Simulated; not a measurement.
**Angle-resolved view of bilayer T-PtS2**

Aim: the bands that angle-resolved photoemission would see on bilayer T-PtS2, and the vacuum level.

Calculated with an electronic-structure code; DFT, PBEsol, plane-wave PAW, default files, scalar-relativistic, in the first sound run; inputs show where later runs differ.

### Step 1. Starting point

The cell holds 6 atoms: 4 S and 2 Pt. Cell: a = 3.543 Å, b = 3.543 Å, c = 22.326 Å, α = 90.0°, β = 90.0°, γ = 120.0°. It derives from PtS2. How the cell was made: sheets cut from a layered crystal; 2 sheets. Regions: L1, 1 atom (1 S); L2, 1 atom (1 Pt); L3, 1 atom (1 S); mid, 1 atom (1 S); rest, 2 atoms (1 Pt and 1 S). Vacuum lies along c.

### Step 2. Relaxing the atoms

The cut or typed positions aren't at rest, and spectra shift with geometry, so the relaxation comes first. A dispersion term is on, which sets the spacing of the sheets.

The input, input.yaml:

```yaml
crystal:
  lattice:
    - [3.5432, 0.0, 0.0]
    - [-1.7716, 3.068501211, 0.0]
    - [0.0, 0.0, 22.3264152]
  atoms:
    - { symbol: S, position: [0.333333333, 0.666666667, 0.664075046] }
    - { symbol: Pt, position: [0.0, 0.0, 0.612843911] }
    - { symbol: S, position: [0.666666667, 0.333333333, 0.561612775] }
    - { symbol: S, position: [0.333333333, 0.666666667, 0.438387225] }
    - { symbol: Pt, position: [0.0, 0.0, 0.387156089] }
    - { symbol: S, position: [0.666666667, 0.333333333, 0.335924954] }
kpoints:
  mp_grid: { grid: [6, 6, 1] }
scf:
  occupations: { method: fermi_dirac, width: 0.02 }
  n_extra_bands: 8
hamiltonian:
  xc: pbesol
  pseudopotentials: { kind: paw }
  dispersion: d3bj
output:
  forces: true
  write_potential: true
  volumetric_format: []
relax:
  f_tol: 0.03
  max_steps: 45
```

Started as:

```sh
> dft run input.yaml --threads 4 --pin off --max-ram 10240MiB --backend cpu --events-out ev --progress --plain --runs-dir out
```

Numbers of over 12 decimals in the logs are rounded to 6 here.

The log of the run:

```text
scf.n_extra_bands = 8 over 30 filled bands (N_el = 60.0): the run solves 38 bands
Engine: dft, x86_64-unknown-linux-gnu
Pseudopotentials: kind: paw
Pseudopotential: S, paw, valence charge 6, recommended cutoff 420 eV (normal), S.paw
Pseudopotential: Pt, paw, valence charge 18, recommended cutoff 420 eV (normal), Pt.paw
Functional definition: PBEsol
  exchange = pbesol_x
  correlation = pbesol_c
Crystal: 6 atoms, lattice volume = 242.740 Å³
Basis set: ecut = 420 eV, 4689 PW (Γ), exchange–correlation on 48×48×300 points (8 copies of the dense FFT grid, shifted against one another)
Bands: 38, of which v1, the nominal top of the filled ones, is band 30 counted from 1 (29 counted from 0)
Symmetry: 12 space group operations
Space group: P-3m1 (ITA 164), of the structure as read, at distance tolerance 6.2e-5 Å
k-points: 7 of 36
Non-local potential: S, projectors of the file, l = 0: 2, l = 1: 2, l = 2: 2
Non-local potential: Pt, projectors of the file, l = 0: 3, l = 1: 2, l = 2: 2, l = 3: 1
PAW form: soft (Blöchl's): semilocal exchange-correlation on the pseudo side does not see the compensation charge
PAW frozen core: S, regenerated for the run's functional, and the local potential with it (the file was generated under x = pbe(κ = 0.804, μ = 0.219515), c = pbe(β = 0.066725))
PAW frozen core: Pt, regenerated for the run's functional, and the local potential with it (the file was generated under x = pbe(κ = 0.804, μ = 0.219515), c = pbe(β = 0.066725))
PAW one-centre angular grid: S, 110 points (default); XC on 64 Gauss nodes
PAW one-centre angular grid: Pt, 590 points (default); XC on 64 Gauss nodes
Initial density: superposition of atomic densities (neutral atoms: chi_scale 0, normalization atom), corrected by the library's trained network
Initial wavefunctions: pseudopotential atomic-orbital guess
Functional: x = pbesol(κ = 0.804, μ = 0.123457), c = pbesol(β = 0.046)
SCF iter   1: F=—  HF=-28311.244641 eV  |F-HF|=—  |Δ(HF+E_count)|=         —  Δρ=3.31e-3  dr2=4.25e-2  ethr=1.77e-3  ⟨swp⟩=10.3  Hψ=1422  notcnv=0
preconditioner: auto → Resta (q_TF=auto, 2.161 Å⁻¹)  ε∞=3.6  [insulator: Δε(μ)=1.309 eV  Ē_g=9.797 eV  σ=0.020 eV  W_gap=1.00  n_scr=44 (ndim 8)  ℏωp=15.8 eV  f_vac=0.535  D(μ)=0.00/eV (n_scr^D=0)  ε∞_Penn≈3.6  vacuum switching on, ρ_ref=7.0e-3 e/Å³]
SCF iter   2: F=—  HF=-28311.235692 eV  |F-HF|=—  |Δ(HF+E_count)|=   8.95e-3  Δρ=1.66e-3  dr2=6.87e-3  ethr=7.09e-5  ⟨swp⟩=3.0  Hψ=509  notcnv=0  defer=28
SCF iter   3: F=—  HF=-28311.235127 eV  |F-HF|=—  |Δ(HF+E_count)|=   5.65e-4  Δρ=7.58e-4  dr2=2.93e-3  ethr=1.15e-5  ⟨swp⟩=2.1  Hψ=403  notcnv=0  defer=28
SCF iter   4: F=—  HF=-28311.234906 eV  |F-HF|=—  |Δ(HF+E_count)|=   2.20e-4  Δρ=2.58e-4  dr2=4.37e-4  ethr=4.89e-6  ⟨swp⟩=2.1  Hψ=350  notcnv=0  defer=28
SCF iter   5: F=—  HF=-28311.234903 eV  |F-HF|=—  |Δ(HF+E_count)|=   3.71e-6  Δρ=1.34e-4  dr2=8.06e-5  ethr=7.29e-7  ⟨swp⟩=2.3  Hψ=356  notcnv=0  defer=28
SCF iter   6: F=-28311.234915 eV  HF=-28311.234913 eV  |F-HF|=2.32e-6  |Δ(HF+E_count)|=   1.02e-5  Δρ=3.70e-5  dr2=6.99e-6  ethr=3.75e-8  ⟨swp⟩=12.0  Hψ=2335  notcnv=0
SCF 1 converged in 6 iterations: F = -28311.234915 eV  dr2 = 6.99e-6
  greatest PAW one-centre occupation: 1.000 electrons in one spin orbital (limit 2), on the Pt atom at site 4 (counted from 0), in its partial waves of l = 0
relax step   1: F+E_penalty+E_count = -28311.23491515 eV  Δ(F+E_penalty+E_count) = +0.000e0 eV  max|allowed force component| = 9.392e-1 eV/Å  Δτ_max = 0.0000 Å  (6 SCF iters, dr2 threshold 2.25e-5 eV, accepted)
Initial density: handed on by an earlier stage of this run
Initial wavefunctions: those handed on with the density
iter 1 solved again at ethr=4.07e-4 eV; its pass at ethr=3.10e-3 eV (dr2=2.44e-1 eV) is discarded
SCF iter   1: F=—  HF=-28311.465605 eV  |F-HF|=—  |Δ(HF+E_count)|=         —  Δρ=1.88e-2  dr2=2.41e-1  ethr=4.07e-4  ⟨swp⟩=2.0  Hψ=1183  notcnv=0  defer=21
preconditioner: auto → Resta (q_TF=auto, 2.161 Å⁻¹)  ε∞=3.8  [insulator: Δε(μ)=1.108 eV  Ē_g=9.521 eV  σ=0.020 eV  W_gap=1.00  n_scr=44 (ndim 8)  ℏωp=15.8 eV  f_vac=0.540  D(μ)=0.00/eV (n_scr^D=0)  ε∞_Penn≈3.8  vacuum switching on, ρ_ref=6.6e-3 e/Å³]
SCF iter   2: F=—  HF=-28311.429547 eV  |F-HF|=—  |Δ(HF+E_count)|=   3.61e-2  Δρ=1.01e-2  dr2=8.87e-2  ethr=4.02e-4  ⟨swp⟩=2.1  Hψ=355  notcnv=0  defer=21
SCF iter   3: F=—  HF=-28311.425515 eV  |F-HF|=—  |Δ(HF+E_count)|=   4.03e-3  Δρ=3.98e-3  dr2=6.81e-2  ethr=1.48e-4  ⟨swp⟩=3.3  Hψ=393  notcnv=0  defer=25
SCF iter   4: F=—  HF=-28311.419270 eV  |F-HF|=—  |Δ(HF+E_count)|=   6.24e-3  Δρ=6.28e-4  dr2=1.49e-3  ethr=1.14e-4  ⟨swp⟩=2.6  Hψ=338  notcnv=0  defer=26
SCF iter   5: F=—  HF=-28311.419155 eV  |F-HF|=—  |Δ(HF+E_count)|=   1.15e-4  Δρ=3.11e-4  dr2=3.27e-4  ethr=2.48e-6  ⟨swp⟩=2.3  Hψ=428  notcnv=0  defer=26
SCF iter   6: F=-28311.419107 eV  HF=-28311.419105 eV  |F-HF|=1.48e-6  |Δ(HF+E_count)|=   5.02e-5  Δρ=6.73e-5  dr2=9.37e-6  ethr=9.19e-8  ⟨swp⟩=11.1  Hψ=2503  notcnv=0
SCF 2 converged in 6 iterations: F = -28311.419107 eV  dr2 = 9.37e-6
relax step   2: F+E_penalty+E_count = -28311.41910669 eV  Δ(F+E_penalty+E_count) = -1.842e-1 eV  max|allowed force component| = 1.965e-1 eV/Å  Δτ_max = 0.1938 Å  (6 SCF iters, dr2 threshold 5.51e-5 eV, accepted)
iter 1 solved again at ethr=7.91e-4 eV; its pass at ethr=3.10e-3 eV (dr2=4.75e-1 eV) is discarded
SCF iter   1: F=—  HF=-28311.540105 eV  |F-HF|=—  |Δ(HF+E_count)|=         —  Δρ=2.78e-2  dr2=4.71e-1  ethr=7.91e-4  ⟨swp⟩=1.3  Hψ=1340  notcnv=0  defer=14
preconditioner: auto → Resta (q_TF=auto, 2.161 Å⁻¹)  ε∞=3.7  [insulator: Δε(μ)=0.925 eV  Ē_g=9.631 eV  σ=0.020 eV  W_gap=1.00  n_scr=44 (ndim 8)  ℏωp=15.8 eV  f_vac=0.558  D(μ)=0.00/eV (n_scr^D=0)  ε∞_Penn≈3.7  vacuum switching on, ρ_ref=6.7e-3 e/Å³]
SCF iter   2: F=—  HF=-28311.486462 eV  |F-HF|=—  |Δ(HF+E_count)|=   5.36e-2  Δρ=1.46e-2  dr2=1.55e-1  ethr=7.85e-4  ⟨swp⟩=2.4  Hψ=357  notcnv=0  defer=14
SCF iter   3: F=—  HF=-28311.483541 eV  |F-HF|=—  |Δ(HF+E_count)|=   2.92e-3  Δρ=5.32e-3  dr2=1.11e-1  ethr=2.59e-4  ⟨swp⟩=3.0  Hψ=362  notcnv=0  defer=23
SCF iter   4: F=—  HF=-28311.474457 eV  |F-HF|=—  |Δ(HF+E_count)|=   9.08e-3  Δρ=9.24e-4  dr2=3.72e-3  ethr=1.84e-4  ⟨swp⟩=2.7  Hψ=352  notcnv=0  defer=23
SCF iter   5: F=—  HF=-28311.474178 eV  |F-HF|=—  |Δ(HF+E_count)|=   2.79e-4  Δρ=4.49e-4  dr2=6.84e-4  ethr=6.20e-6  ⟨swp⟩=2.0  Hψ=440  notcnv=0  defer=23
SCF iter   6: F=—  HF=-28311.474167 eV  |F-HF|=—  |Δ(HF+E_count)|=   1.13e-5  Δρ=9.72e-5  dr2=2.18e-5  ethr=1.14e-6  ⟨swp⟩=2.1  Hψ=349  notcnv=0  defer=23
SCF iter   7: F=-28311.474175 eV  HF=-28311.474174 eV  |F-HF|=5.52e-7  |Δ(HF+E_count)|=   7.20e-6  Δρ=1.53e-5  dr2=6.89e-7  ethr=4.02e-9  ⟨swp⟩=10.6  Hψ=2423  notcnv=0
SCF 3 converged in 7 iterations: F = -28311.474175 eV  dr2 = 6.89e-7
relax step   3: F+E_penalty+E_count = -28311.47417468 eV  Δ(F+E_penalty+E_count) = -5.507e-2 eV  max|allowed force component| = 1.804e-1 eV/Å  Δτ_max = 0.1926 Å  (7 SCF iters, dr2 threshold 2.41e-6 eV, accepted)
[...]
relax step   4: F+E_penalty+E_count = -28311.47639976 eV  Δ(F+E_penalty+E_count) = -2.225e-3 eV  max|allowed force component| = 5.723e-2 eV/Å  Δτ_max = 0.0293 Å  (7 SCF iters, dr2 threshold 2.03e-6 eV, accepted)
SCF iter   1: F=—  HF=-28311.477217 eV  |F-HF|=—  |Δ(HF+E_count)|=         —  Δρ=1.85e-3  dr2=2.19e-3  ethr=3.60e-5  ⟨swp⟩=3.3  Hψ=601  notcnv=0  defer=25
preconditioner: auto → Resta (q_TF=auto, 2.161 Å⁻¹)  ε∞=3.7  [insulator: Δε(μ)=0.951 eV  Ē_g=9.651 eV  σ=0.020 eV  W_gap=1.00  n_scr=44 (ndim 8)  ℏωp=15.8 eV  f_vac=0.556  D(μ)=0.00/eV (n_scr^D=0)  ε∞_Penn≈3.7  vacuum switching on, ρ_ref=6.8e-3 e/Å³]
SCF iter   2: F=—  HF=-28311.476825 eV  |F-HF|=—  |Δ(HF+E_count)|=   3.92e-4  Δρ=9.90e-4  dr2=7.68e-4  ethr=3.65e-6  ⟨swp⟩=2.3  Hψ=444  notcnv=0  defer=23
SCF iter   3: F=—  HF=-28311.476791 eV  |F-HF|=—  |Δ(HF+E_count)|=   3.39e-5  Δρ=3.74e-4  dr2=5.25e-4  ethr=1.28e-6  ⟨swp⟩=2.0  Hψ=320  notcnv=0  defer=23
SCF iter   4: F=—  HF=-28311.476745 eV  |F-HF|=—  |Δ(HF+E_count)|=   4.63e-5  Δρ=6.29e-5  dr2=1.28e-5  ethr=8.76e-7  ⟨swp⟩=2.0  Hψ=288  notcnv=0  defer=23
SCF iter   5: F=—  HF=-28311.476875 eV  |F-HF|=—  |Δ(HF+E_count)|=   1.30e-4  Δρ=2.96e-5  dr2=2.49e-6  ethr=2.13e-8  ⟨swp⟩=2.3  Hψ=459  notcnv=0  defer=23
SCF iter   6: F=-28311.476874 eV  HF=-28311.476874 eV  |F-HF|=1.21e-8  |Δ(HF+E_count)|=   5.21e-7  Δρ=5.71e-6  dr2=7.29e-8  ethr=1.67e-10  ⟨swp⟩=9.6  Hψ=2175  notcnv=0
SCF 5 converged in 6 iterations: F = -28311.476874 eV  dr2 = 7.29e-8
relax step   5: F+E_penalty+E_count = -28311.47687420 eV  Δ(F+E_penalty+E_count) = -4.744e-4 eV  max|allowed force component| = 4.349e-3 eV/Å  Δτ_max = 0.0144 Å  (6 SCF iters, accepted)
NSCF: frozen V_eff on 7 k-points
the band table was solved once a step of the walk had ended and its energy, with any forces and stress, was formed, with the checks that follow a solve (1513 applications of the Hamiltonian). They found nothing against the state; the energy, forces and stress were not computed again (output.eigenvalues in the input reference)
SCF converged after 6 iterations
Free energy (F): -28311.476874 eV
Harris-Foulkes:  -28311.476874 eV  (|F-HF|=1.21e-8)
Internal energy: -28311.476874 eV  (E = F + TS)
E sigma→0 (E₀):  -28311.476874 eV
Fermi energy:    2.331993 eV
--- Per-component energies (eV) ---
  E_band       = -1182.800785
  E_kinetic    = 1703.634220
  E_local      = -49421.456919  (includes V_loc(G=0)·N_el)
  E_nonlocal   = 517.655892
  E_hartree    = 23787.210967
  E_xc         = -906.368348
  E_vxc        = -955.946386  (∫ρ·V_xc dr)
  E_paw        = -20968.266251  (= ΣΔE_a)
  E_vpaw       = -601.153492  (= ΣTr[D̂ρ^β])
  E_aug_tail   = 0.000359  (compensation charges beyond the density's cutoff)
  E_ewald      = 16977.090167
  E_disp       = -1.798721  (pairwise vdW)
  E_core_change = 0.821760  (= ΣΔE_core)
  E_smearing   = -0.000000  (= −TS)
  E_closure    = 0.000000  (closes the sum)
  Σ components = -28311.476874   (vs F -28311.476874, Δ=0.00e0)
--- Forces (eV/Å), atoms counted from 1 ---
  atom   1  S     -0.00000000    -0.00000000     0.00166889
  atom   2  Pt    -0.00000000     0.00000000     0.00434881
  atom   3  S      0.00000000     0.00000000    -0.00081063
  atom   4  S     -0.00000000    -0.00000000     0.00081063
  atom   5  Pt    -0.00000000    -0.00000000    -0.00434881
  atom   6  S     -0.00000000     0.00000000    -0.00166889
  max |Σ_I F_I| component: 1.85e-17 eV/Å
--- Band table (eV; the first three rows and the last of 7) ---
  k-point 0: bands = [... 26 lower, 0.3506, 0.7794, 0.7794, 1.8744, 3.8401, 3.8401, 4.6243, 4.6243, ... 4 higher]
  k-point 1: bands = [... 26 lower, 0.6453, 0.8614, 0.9478, 1.7345, 3.3022, 3.4379, 3.5105, 4.3587, ... 4 higher]
  k-point 2: bands = [... 26 lower, 0.0610, 0.2039, 0.2446, 1.1369, 2.8961, 3.3794, 3.8489, 4.3627, ... 4 higher]
  k-point 6: bands = [... 26 lower, -0.0433, -0.0433, 0.4226, 0.4226, 2.8437, 2.8437, 4.0732, 4.0732, ... 4 higher]
--- Relaxed structure (5 steps of the walk, 5 accepted, 0 SCFs on fresh bases) ---
  F+E_penalty+E_count = -28311.47687420 eV   max|allowed force component| = 4.349e-3 eV/Å
  atoms:
    - { symbol: S, position: [0.333333, 0.666667, 0.653618] }
    - { symbol: Pt, position: [0, 0, 0.598827] }
    - { symbol: S, position: [0.666667, 0.333333, 0.545645] }
    - { symbol: S, position: [0.333333, 0.666667, 0.454355] }
    - { symbol: Pt, position: [0, 0, 0.401173] }
    - { symbol: S, position: [0.666667, 0.333333, 0.346382] }
```

Run time: 4.5 s. Hardware: 4 threads of Intel Xeon 6975P-C (Granite Rapids), shared host; peak memory 0.62 GiB; 15 s of CPU time.

Relaxation path:

```tsv
step	energy less that of the first step (eV)	largest force component (eV/Å)
1	0.0000	0.9392
2	-0.1842	0.1965
3	-0.2393	0.1804
4	-0.2415	0.0572
5	-0.2420	0.0043
```

Forces are held to the 12 operations that the run works with; a distortion that breaks them can't arise in this run.

The atoms that moved most (Å):

```tsv
atom	dx	dy	dz	length
S3	0.000	0.000	-0.357	0.357
S4	0.000	0.000	0.357	0.357
Pt5	0.000	0.000	0.313	0.313
Pt2	0.000	0.000	-0.313	0.313
S6	0.000	0.000	0.233	0.233
S1	0.000	0.000	-0.233	0.233
```

Final coordinates:

```cif
data_structure
_symmetry_space_group_name_H-M 'P 1'
_symmetry_Int_Tables_number 1
_cell_length_a 3.5432
_cell_length_b 3.5432
_cell_length_c 22.3264
_cell_angle_alpha 90.000
_cell_angle_beta 90.000
_cell_angle_gamma 120.000
_cell_volume 242.74
loop_
_atom_site_label
_atom_site_type_symbol
_atom_site_fract_x
_atom_site_fract_y
_atom_site_fract_z
_atom_site_occupancy
S1 S 0.33333 0.66667 0.65362 1
Pt2 Pt 0.00000 0.00000 0.59883 1
S3 S 0.66667 0.33333 0.54564 1
S4 S 0.33333 0.66667 0.45436 1
Pt5 Pt 0.00000 0.00000 0.40117 1
S6 S 0.66667 0.33333 0.34638 1
```

A gap read on the k-mesh alone can miss the band edges.

Numbers from this step:

* free energy: -28311.4769 eV
* Fermi energy: 2.332 eV
* symmetry operations: 12
* gap on the k-mesh: 0.9579 eV
* ionisation potential, upper face: 5.562 eV
* upper vacuum level less the lowest empty level (Kohn–Sham affinity): 4.604 eV
* ionisation potential, lower face: 5.562 eV

The relaxation ends 40 meV an atom lower, with a largest force component of 0.0043 eV/Å.

### Step 3. Layer-resolved bands, DOS and potential

This is the main run. States are solved along the surface zone's path and weighed by where they lie along the normal, since photoemission sees the top layers.

The input, input.yaml:

```yaml
crystal:
  lattice:
    - [3.5432000002, 0.0, 0.0]
    - [-1.7716000001, 3.0685012108, 0.0]
    - [0.0, 0.0, 22.3264152]
  atoms:
    - { symbol: S, position: [0.3333333333, 0.6666666667, 0.6536181717] }
    - { symbol: Pt, position: [0.0, 0.0, 0.5988267476] }
    - { symbol: S, position: [0.6666666667, 0.3333333333, 0.5456447312] }
    - { symbol: S, position: [0.3333333333, 0.6666666667, 0.4543552688] }
    - { symbol: Pt, position: [0.0, 0.0, 0.4011732524] }
    - { symbol: S, position: [0.6666666667, 0.3333333333, 0.3463818283] }
kpoints:
  mp_grid: { grid: [12, 12, 1] }
scf:
  occupations: { method: fermi_dirac, width: 0.02 }
  n_extra_bands: 8
hamiltonian:
  xc: pbesol
  pseudopotentials: { kind: paw }
output:
  forces: true
  write_potential: true
  volumetric_format: []
  efg: { contact_densities: true }
  dos:
    projected: true
    de: 0.05
    e_range: [-30, 12]
    method: { smearing: { sigma: 0.12, scheme: gaussian } }
  eigenstates:
    kpoints:
      - [0.33333333, 0.33333333, 0.0]
      - [0.31666667, 0.31666667, 0.0]
      - [0.3, 0.3, 0.0]
      - [0.28333333, 0.28333333, 0.0]
      - [0.26666667, 0.26666667, 0.0]
      - [0.25, 0.25, 0.0]
      # [... 40 more points ...]
      - [0.36666667, 0.26666667, 0.0]
      - [0.35, 0.3, 0.0]
    e_range: [-8.0, 6.0]
    unfold:
      supercell_matrix: [[1, 0, 0], [0, 1, 0], [0, 0, 1]]
      layers:
        axis: 3
        edges: [0.167222, 0.413693, 0.567211, 0.567311, 0.832778]
```

The log of the run:

```text
[...]
Pt: output.efg is read without spin–orbit coupling, which moves field gradients at and beside such atoms by some per cent and up to a factor of two; PAW files take it under magnetization.noncollinear and magnetization.spin_orbit
[...]
Crystal: 6 atoms, lattice volume = 242.740 Å³
Basis set: ecut = 420 eV, 4689 PW (Γ), exchange–correlation on 48×48×300 points (8 copies of the dense FFT grid, shifted against one another)
Bands: 38, of which v1, the nominal top of the filled ones, is band 30 counted from 1 (29 counted from 0)
Symmetry: 12 space group operations
[...]
k-points: 19 of 144
[...]
SCF iter   1: F=—  HF=-28309.668546 eV  |F-HF|=—  |Δ(HF+E_count)|=         —  Δρ=3.32e-3  dr2=8.66e-2  ethr=1.77e-3  ⟨swp⟩=10.9  Hψ=4024  notcnv=0  defer=2
[...]
SCF iter   8: F=-28309.658158 eV  HF=-28309.658158 eV  |F-HF|=2.71e-9  |Δ(HF+E_count)|=   7.44e-7  Δρ=3.58e-6  dr2=6.95e-8  ethr=1.67e-10  ⟨swp⟩=18.4  Hψ=6859  notcnv=0
SCF 1 converged in 8 iterations: F = -28309.658158 eV  dr2 = 6.95e-8
[...]
NSCF: frozen V_eff on 48 k-points
SCF converged after 8 iterations
Free energy (F): -28309.658158 eV
[...]
Internal energy: -28309.658158 eV  (E = F + TS)
E sigma→0 (E₀):  -28309.658158 eV
Fermi energy:    2.396523 eV
[...]
--- Forces (eV/Å), atoms counted from 1 ---
  atom   1  S      0.00000000    -0.00000000     0.06576910
  atom   2  Pt     0.00000000     0.00000000     0.13819567
  atom   3  S      0.00000000     0.00000000     0.07037153
  atom   4  S     -0.00000000    -0.00000000    -0.07037153
  atom   5  Pt    -0.00000000    -0.00000000    -0.13819567
  atom   6  S      0.00000000     0.00000000    -0.06576910
  max |Σ_I F_I| component: 2.78e-17 eV/Å
--- PAW observables at the nuclei: V_zz in 10²¹ V/m², potentials from the cell's mean, atoms counted from 1 ---
  atom   1  S  V_zz =    -6.424662   η = 0.0000   by run symmetry: allowed
            electrostatic potential = -1626.958554 V   contact ρ = 19704.585062 e/Å³
  atom   2  Pt V_zz =    +9.018857   η = 0.0000   by run symmetry: allowed
            electrostatic potential = -16102.359244 V   contact ρ = 12069423.540552 e/Å³
  atom   3  S  V_zz =    -4.253590   η = 0.0000   by run symmetry: allowed
            electrostatic potential = -1626.589947 V   contact ρ = 19705.958676 e/Å³
  atom   4  S  V_zz =    -4.253590   η = 0.0000   by run symmetry: allowed
            electrostatic potential = -1626.589947 V   contact ρ = 19705.958676 e/Å³
  atom   5  Pt V_zz =    +9.018857   η = 0.0000   by run symmetry: allowed
            electrostatic potential = -16102.359244 V   contact ρ = 12069423.540552 e/Å³
  atom   6  S  V_zz =    -6.424662   η = 0.0000   by run symmetry: allowed
            electrostatic potential = -1626.958554 V   contact ρ = 19704.585062 e/Å³
--- Band table (eV; the first three rows and the last of 19) ---
  k-point 0: bands = [... 26 lower, 0.3555, 0.7828, 0.7828, 1.8855, 3.8403, 3.8403, 4.6250, 4.6250, ... 4 higher]
  k-point 1: bands = [... 26 lower, 0.5903, 0.8251, 0.8896, 2.0779, 3.5024, 3.6931, 4.1831, 4.5412, ... 4 higher]
  k-point 2: bands = [... 26 lower, 0.6477, 0.8636, 0.9495, 1.7379, 3.3031, 3.4379, 3.5148, 4.3597, ... 4 higher]
  k-point 18: bands = [... 26 lower, -0.0442, -0.0442, 0.4229, 0.4229, 2.8431, 2.8431, 4.0770, 4.0770, ... 4 higher]
```

The job ended after 7.8 s (4 threads; peak memory 0.78 GiB; 28 s of CPU time).

This step gave:

- free energy: -28309.6582 eV
- Fermi energy: 2.397 eV
- gap on the k-mesh: 0.6525 eV
- zero of energy: valence-band maximum
- share of occupied states in no projected shell: 0.0112 of the occupied states in the window
- ionisation potential, upper face: 5.352 eV
- upper vacuum level less the lowest empty level (Kohn–Sham affinity): 4.814 eV
- ionisation potential, lower face: 5.352 eV
- gap on the path: 0.538 eV

A(k,E), total over k along the path and E. Zero: valence-band maximum.

Ten even steps from '0' (0.10 eV⁻¹) to '9' (6.22 eV⁻¹), each cell a mean:
```
100000001333333432233333321001
000000000012222000000111000000
000000000001110000000000000000
000000000000000000000000000000
000000000013332100001112111000
332222222332333222222222321223
112333333333233443323333344211
332223321210000122222100112333
111000111110001001100000000001
000000012211211211000000000000
000122233221112233221000000000
222223566666666666531211112222
543235433345664334565211233445
333443211343234311135654433333
235654333210101233334689865422
554211111112321111223567765555
532222223666666643344433344345
566554555311011244332222234555
112445442211111223333333334311
234444432111211123543334333332
643344556654445566554433233346
554443323456665433233200011345
```
Columns: k along the path (Å⁻¹) from 0 to 2.80; rows upwards: E (eV) from -7.38 to 5.16.

[end of part 1 of 3]

[Logs are printed without paths, hosts, clocks, repeated set-up lines and the standing remarks that a program may print on its own settings, such as how far it seeks lower states.]

[Hosts, paths, dates, database ids (printed as entryN), source tags and the programs' standing remarks are cut or masked in the printed files.]

[Maps of the electrostatic potential energy from the program leave out the sawtooth potential of an applied field or a dipole correction, so their vacuum need not be flat; work functions include it.]
